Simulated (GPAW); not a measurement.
## KZnF3: optical spectrum from first principles

Aim: the dielectric function of KZnF3, and the optical constants that follow from it.

Main program and level: GPAW 26.7.0; DFT, PBE, plane-wave PAW (GPAW data sets), scalar-relativistic, RPA, optical limit.

### 1. Starting point

Symmetry: Pm-3m, No. 221, cubic system. Conventional cell: a = 4.050 Å, b = 4.050 Å, c = 4.050 Å, α = 90.00°, β = 90.00°, γ = 90.00°. Nearest to Zn lie 6 F at 2.02 Å. Nearest to K lie 12 F at 2.86 Å. Nearest to F lie 2 Zn at 2.02 Å and 4 K at 2.86 Å. Farther neighbours and most contacts between anions are not listed.

As a file:

```
Zn K F
1.0
     4.05000    0.00000    0.00000
     0.00000    4.05000    0.00000
     0.00000    0.00000    4.05000
Zn K F
1 1 3
Direct
  0.50000 0.50000 0.50000
  0.00000 0.00000 0.00000
  0.50000 0.00000 0.50000
  0.00000 0.50000 0.50000
  0.50000 0.50000 0.00000
```

### 2. Bands for the response

At the fixed density, many empty bands are solved on the mesh of the response, since the spectrum sums over them.

This step: DFT, PBE, plane-wave PAW (GPAW data sets), scalar-relativistic, bands at fixed density (GPAW 26.7.0).

The input, nscf.py:

```python
from ase.dft.bandgap import bandgap
from gpaw import GPAW, FermiDirac

calc = GPAW('gs.gpw').fixed_density(kpts={'size': (8, 8, 8), 'gamma': True}, nbands=76, convergence={'bands': 70},
                                    occupations=FermiDirac(0.001), txt='nscf.txt')
print('gap (eV)', bandgap(calc, output=None)[0])
print('direct gap (eV)', bandgap(calc, direct=True, output=None)[0])
print('top band over the Fermi level (eV)', min(calc.get_eigenvalues(kpt=k)[69] for k in range(len(calc.get_ibz_k_points()))) - calc.get_fermi_level())
calc.write('full.gpw', mode='all')
```

Command:

```sh
$ OMP_NUM_THREADS=1 python nscf.py
```

Numbers of over 12 decimals in the logs are rounded to 6 here.

The program printed:

```text
Diagonalizing LCAO Hamiltonian
Converting LCAO to pw mode
convergence criteria:
- Maximum integral of absolute [eigenst]ate change: 4e-08 eV^2 / valence electron
maximum number of iterations: 150

SCF iterations
|iter     |      energy | eigst |  dens |
|iter:   1||             | +3.95 |       |
|iter:   2||             | +2.76 |       |
|iter:   3||             | +1.88 |       |
|iter:   4||             | +1.29 |       |
|iter:   5||             | +0.96 |       |
|iter:   6||             | +0.62 |       |
|iter:   7||             | +0.36 |       |
|iter:   8||             | -0.01 |       |
|iter:   9||             | -0.31 |       |
|iter:  10||             | -0.76 |       |
|iter:  11||             | -1.12 |       |
|iter:  12||             | -1.59 |       |
|iter:  13||             | -1.99 |       |
|iter:  14||             | -2.49 |       |
|iter:  15||             | -2.91 |       |
|iter:  16||             | -3.39 |       |
|iter:  17||             | -3.75 |       |
|iter:  18||             | -4.20 |       |
|iter:  19||             | -4.57 |       |
|iter:  20||             | -5.02 |       |
|iter:  21||             | -5.39 |       |
|iter:  22||             | -5.83 |       |
|iter:  23||             | -6.21 |       |
|iter:  24||             | -6.61 |       |
|iter:  25||             | -6.98 |       |
|iter:  26||             | -7.21 |       |
|iter:  27||             | -7.49c|       |
SCF steps: 27
  __  _  _
 | _ |_)|_||  |
 |__||  | ||/\| - 26.7.0

Versions:
  Python: 3.12.14
  ASE:    3.29.0
  Numpy:  2.5.5
  Scipy:  1.18.1
  Libxc:  7.0.0

Input parameters:
  mode=PW(ecut=500.0),
  convergence={'bands': 70},
  gpts=array([21, 21, 21]),
  kpts=MonkhorstPack(size=(8, 8, 8), gamma=True),
  maxiter=150,
  nbands=76,
  occupations=Occupations(name='fermi-dirac', width=0.001, fixmagmom=False),
  parallel={},
  xc=XC(name='PBE')

--- standard output ---
gap (eV) 3.804539
direct gap (eV) 5.664187
top band over the Fermi level (eV) 41.419347
```

The job ended after 5.6 min (1 thread of Arm Neoverse N1, shared host; peak memory 0.24 GiB).

Read-outs, printed or worked out from the files:

- gap on the k-mesh: 3.805 eV
- direct gap on the mesh: 5.664 eV

### 3. Dielectric function, RPA

Transitions between filled and empty bands, summed over the zone, give the optical response, so mesh, band count and broadening shape it.

The induced potential is part of this response.

This step: DFT, PBE, plane-wave PAW (GPAW data sets), scalar-relativistic, RPA, optical limit (GPAW 26.7.0).

The input, df.py:

```python
from gpaw.response.df import DielectricFunction

df = DielectricFunction('full.gpw', frequencies={'type': 'nonlinear', 'domega0': 0.03, 'omega2': 8},
                        ecut=50,
                        eta=0.15,
                        nbands=70,
                        txt='df.txt')
for direction in ['x']:
    df.get_dielectric_function(xc='RPA', direction=direction, filename=f'df_{direction}.csv')
```

Command:

```sh
$ OMP_NUM_THREADS=1 python df.py
```

The program printed:

```text
Using integrator: PointIntegrator
NonLinearFrequencyDescriptor(from 0.000 to 72.933 eV, 510 points)
Nonperiodic BCs:  [False False False]
Using integrator: PointIntegrator
NonLinearFrequencyDescriptor(from 0.000 to 72.933 eV, 510 points)
Nonperiodic BCs:  [False False False]

Calculating chi0 body with:
    Ground state adapter containing:
    Number of spins: 1
    Number of kpoints: 512
    Number of irreducible kpoints: 35
    Number of completely occupied states: 21
    Number of partially occupied states: 21

    Linear response parametrization:
    q_c: [0.0, 0.0, 0.0]
    Number of frequency points: 510
    Planewave cutoff: 50.0
    Number of bands: 70
    Number of planewaves: 57
    Broadening (eta): 0.15

Integrating chi0 body.

Symmetries of q_c:
    Direct symmetries (Uq -> q): 48
    Indirect symmetries (TUq -> q): 0
In total 48 allowed symmetries.

35 groups of equivalent kpoints. 93.1640625% reduction.

Integral kind: spectral function

Calculating chi0 optical extensions with:
    Ground state adapter containing:
    Number of spins: 1
    Number of kpoints: 512
    Number of irreducible kpoints: 35
    Number of completely occupied states: 21
    Number of partially occupied states: 21

    Linear response parametrization:
    Number of frequency points: 510
    Planewave cutoff: 50.0
    Number of bands: 70
    Number of planewaves: 57
    Broadening (eta): 0.15
Integrating chi0 head and wings.

Symmetries of q_c:
    Direct symmetries (Uq -> q): 48
    Indirect symmetries (TUq -> q): 0
In total 48 allowed symmetries.

35 groups of equivalent kpoints. 93.1640625% reduction.

Integral kind: spectral function wings
```

It took 33 s on 1 thread; peak memory 0.33 GiB.

Numbers from this step:

- electronic dielectric constant ε∞, mean over x, y and z (by symmetry where fewer were run): 2.276
- main peak of Im epsilon, first axis: 13.04 eV

The Im ε, E ∥ x has structure finer than the step of the table below, so its rows give means over 0.5 eV, whole bins alone (the curve runs from 0 to 14.0 eV). Peaks (eV: height): 6.99: 1.20, 7.44: 1.65, 11.10: 1.71, 13.08: 1.80.

Values under the direct gap are tails of Lorentzian lines. Im ε, E ∥ x against photon energy; means over each step:

photon energy (eV), Im ε, E ∥ x and a bar:
```
      0.5       0.00 
      1.0       0.00 
      1.5       0.00 
      2.0       0.01 
      2.5       0.01 
      3.0       0.01 
      3.5       0.02 
      4.0       0.02 
      4.5       0.03 #
      5.0       0.06 #
      5.5       0.15 ###
      6.0       0.58 ###########
      6.5       0.89 ################
      7.0       1.10 ####################
      7.5       1.42 ##########################
      8.0       1.29 #######################
      8.5       1.20 ######################
      9.0       1.05 ###################
      9.5       0.96 ##################
     10.0       1.00 ##################
     10.5       1.19 ######################
     11.0       1.58 #############################
     11.5       1.36 #########################
     12.0       0.95 #################
     12.5       1.01 ##################
     13.0       1.64 ##############################
     13.5       1.48 ###########################
```

The Re ε, E ∥ x by photon energy:

photon energy (eV), Re ε, E ∥ x and a bar from the least value:
```
      0.0       2.28 ##############
      0.5       2.28 ##############
      1.0       2.29 ##############
      1.5       2.30 ###############
      2.0       2.32 ###############
      2.5       2.35 ###############
      3.0       2.38 ################
      3.5       2.43 #################
      4.0       2.49 ##################
      4.5       2.58 ####################
      5.0       2.72 ######################
      5.5       2.97 ###########################
      6.0       3.14 ##############################
      6.5       3.11 ##############################
      7.0       2.67 #####################
      7.5       2.46 ##################
      8.0       2.23 #############
      8.5       2.09 ###########
      9.0       1.94 ########
      9.5       2.18 ############
     10.0       2.20 #############
     10.5       2.37 ################
     11.0       2.12 ###########
     11.5       1.58 #
     12.0       1.62 ##
     12.5       2.09 ###########
     13.0       1.98 #########
     13.5       1.51
```

The loss function −Im 1/ε at q → 0, E ∥ x has structure finer than the step of the table below, so its rows give means over 0.5 eV, whole bins alone (the curve runs from 0 to 14.0 eV). Peaks (eV: height): 8.96: 0.221, 11.63: 0.330, 13.86: 0.368.

Values under the direct gap are tails of Lorentzian lines. The loss function −Im 1/ε at q → 0, E ∥ x by energy loss; means over each step:

| energy loss (eV) | loss function −Im 1/ε at q → 0, E ∥ x |
| --- | --- |
| 0.5 | 3.0e-4 |
| 1.0 | 6.1e-4 |
| 1.5 | 9.3e-4 |
| 2.0 | 0.00129 |
| 2.5 | 0.00170 |
| 3.0 | 0.00219 |
| 3.5 | 0.00281 |
| 4.0 | 0.00365 |
| 4.5 | 0.00492 |
| 5.0 | 0.00740 |
| 5.5 | 0.0170 |
| 6.0 | 0.0571 |
| 6.5 | 0.0878 |
| 7.0 | 0.124 |
| 7.5 | 0.166 |
| 8.0 | 0.192 |
| 8.5 | 0.210 |
| 9.0 | 0.208 |
| 9.5 | 0.178 |
| 10.0 | 0.175 |
| 10.5 | 0.177 |
| 11.0 | 0.237 |
| 11.5 | 0.315 |
| 12.0 | 0.265 |
| 12.5 | 0.185 |
| 13.0 | 0.256 |
| 13.5 | 0.334 |

The Im ε, E ∥ x has structure finer than the step of the table below, so its rows give means over 0.5 eV, whole bins alone (the curve runs from 0 to 14.0 eV). Peaks (eV: height): without local fields 7.44: 1.63, 11.10: 1.79, 13.00: 2.09; with local fields 6.99: 1.20, 7.44: 1.65, 11.10: 1.71, 13.08: 1.80.

Values under the direct gap are tails of Lorentzian lines. Table of Im ε, E ∥ x by photon energy; means over each step:

| photon energy (eV) | without local fields | with local fields |
| --- | --- | --- |
| 0.5 | 0.00161 | 0.00155 |
| 1.0 | 0.00329 | 0.00317 |
| 1.5 | 0.00513 | 0.00494 |
| 2.0 | 0.00721 | 0.00696 |
| 2.5 | 0.00970 | 0.00939 |
| 3.0 | 0.0128 | 0.0125 |
| 3.5 | 0.0170 | 0.0166 |
| 4.0 | 0.0232 | 0.0227 |
| 4.5 | 0.0335 | 0.0330 |
| 5.0 | 0.0556 | 0.0553 |
| 5.5 | 0.154 | 0.155 |
| 6.0 | 0.572 | 0.578 |
| 6.5 | 0.882 | 0.890 |
| 7.0 | 1.09 | 1.10 |
| 7.5 | 1.41 | 1.42 |
| 8.0 | 1.27 | 1.29 |
| 8.5 | 1.19 | 1.20 |
| 9.0 | 1.04 | 1.05 |
| 9.5 | 0.958 | 0.965 |
| 10.0 | 1.00 | 0.999 |
| 10.5 | 1.23 | 1.19 |
| 11.0 | 1.65 | 1.58 |
| 11.5 | 1.41 | 1.36 |
| 12.0 | 0.994 | 0.951 |
| 12.5 | 1.14 | 1.01 |
| 13.0 | 1.90 | 1.64 |
| 13.5 | 1.66 | 1.48 |

Table of refractive index n and extinction k by photon energy:

| photon energy (eV) | n | k |
| --- | --- | --- |
| 0.0 | 1.51 | 0 |
| 0.5 | 1.51 | 5.1e-4 |
| 1.0 | 1.51 | 0.00105 |
| 1.5 | 1.52 | 0.00163 |
| 2.0 | 1.52 | 0.00228 |
| 2.5 | 1.53 | 0.00306 |
| 3.0 | 1.54 | 0.00402 |
| 3.5 | 1.56 | 0.00530 |
| 4.0 | 1.58 | 0.00715 |
| 4.5 | 1.61 | 0.0101 |
| 5.0 | 1.65 | 0.0162 |
| 5.5 | 1.72 | 0.0399 |
| 6.0 | 1.78 | 0.187 |
| 6.5 | 1.78 | 0.234 |
| 7.0 | 1.67 | 0.354 |
| 7.5 | 1.65 | 0.494 |
| 8.0 | 1.55 | 0.421 |
| 8.5 | 1.50 | 0.411 |
| 9.0 | 1.44 | 0.376 |
| 9.5 | 1.51 | 0.319 |
| 10.0 | 1.52 | 0.321 |
| 10.5 | 1.58 | 0.372 |
| 11.0 | 1.55 | 0.533 |
| 11.5 | 1.36 | 0.511 |
| 12.0 | 1.32 | 0.352 |
| 12.5 | 1.48 | 0.327 |
| 13.0 | 1.53 | 0.589 |
| 13.5 | 1.35 | 0.552 |

Optical constants at common wavelengths, from n + ik = √ε:

| wavelength (nm) | n | k | R (%) | 1/α |
| --- | --- | --- | --- | --- |
| 1550 | 1.51 | 0.001 | 4.1 | 149 µm |
| 1064 | 1.51 | 0.001 | 4.2 | 69 µm |
| 800 | 1.52 | 0.002 | 4.2 | 38 µm |
| 405 | 1.55 | 0.004 | 4.6 | 7.7 µm |
| 365 | 1.56 | 0.005 | 4.7 | 5.8 µm |
| 308 | 1.58 | 0.007 | 5.1 | 3.4 µm |
| 248 | 1.65 | 0.016 | 6.0 | 1.2 µm |

Below the direct gap, k and the depth come from the tails of the Lorentzian lines, not from transitions.

### 4. Results

* electronic dielectric constant ε∞, mean over x, y and z (by symmetry where fewer were run) (RPA): 2.28
* main peak of Im epsilon, first axis: 13.0 eV

In words: At this level (PBE, RPA) KZnF3 has ε∞ = 2.28 and n = 1.51 at 1550 nm, and Im ε peaks at 13.0 eV. On the mesh the gap is 3.80 eV and the least direct gap 5.66 eV, so on this mesh the band edges lie at different points. Local fields change the static value along x from 2.40 to 2.28 (-5 %). Distinct maxima of Im ε, read by a parabola through the highest points, lie at 6.96 eV (1.2), 7.46 eV (1.7), 11.09 eV (1.7) and 13.04 eV (1.8). Excitons and phonon-assisted transitions are missing; PBE gaps are as a rule too small, which pulls the onset down and ε∞ up. The sum runs over mesh points, so small or evenly spaced maxima can still be ripples of the mesh. In this version of GPAW the matrix elements of the optical limit are incomplete, which can lower ε − 1 by up to a tenth where first-row anions or d states rule, and shift it by more in d metals.

[Machine, clock and banner lines and Python warnings are left out of the logs.]

[Logs are printed without paths, hosts, clocks, repeated set-up lines and the standing remarks that a program may print on its own settings, such as how far it seeks lower states.]

[Hosts, paths, dates, database ids (printed as entryN), source tags and the programs' standing remarks are cut or masked in the printed files.]
